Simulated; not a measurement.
Entries from a set of simulations; values are calculated unless marked as measured.

```
Tc of GePt (Pnma) from its phonons
1.0
     5.81063    0.00000    0.00000
     0.00000    3.76836    0.00000
     0.00000    0.00000    6.16295
Ge Pt
4 4
Direct
  0.18621 0.25000 0.58914
  0.31379 0.75000 0.08914
  0.68621 0.25000 0.91086
  0.81379 0.75000 0.41086
  0.99791 0.25000 0.19212
  0.50209 0.75000 0.69212
  0.49791 0.25000 0.30788
  0.00209 0.75000 0.80788
# method: DFT PBE, scalar-relativistic, plane waves, PAW; PAW set soft_1
# program: unnamed code
# settings of one run: cutoff 420 eV, 4×6×4 k-mesh, Methfessel-Paxton occupations, smearing width 0.2 eV, 12×16×8 scattering mesh, 1×2×1 q-mesh, PAW set soft 1
# cost: 7 runs, 11 min in all on 8 threads of Arm Neoverse V2, shared host (the runs of this entry)
# notes: The program’s warnings: eigensolver not converged. The q mesh has one point along an axis, so branches along it are rough. No spin–orbit coupling, which matters for Pt. By the run’s own test λ is not converged in the fine mesh: it moves by 1 % between the two finest, and by up to 7 % in the other runs. The run’s transport test calls it not converged in the mesh; ρ(300 K) moves by 9 % in the component that moves most. These meshes are coarse. μ* is a typed number, phonons are harmonic, and spin fluctuations are left out; at μ* = 0.13 McMillan’s formula turns 1 % in λ into about 9.8 % in Tc.
# meshes: q 1×2×1, k 4×6×4, scattering 12×16×8
# coupling constant λ: 0.359
# log mean phonon energy ħω_log: 10.2 meV
# Allen–Dynes Tc at μ* = 0.1: 0.255 K
# Allen–Dynes Tc at μ* = 0.13: 0.085 K
# anisotropic Eliashberg Tc at μ* = 0.1: 0.273 K
# anisotropic Eliashberg Tc at μ* = 0.13: 0.102 K
```

[Logs are printed without paths, hosts, clocks, repeated set-up lines and the standing remarks that a program may print on its own settings, such as how far it seeks lower states.]

[Hosts, paths, dates, database ids (printed as entryN), source tags and the programs' standing remarks are cut or masked in the printed files.]
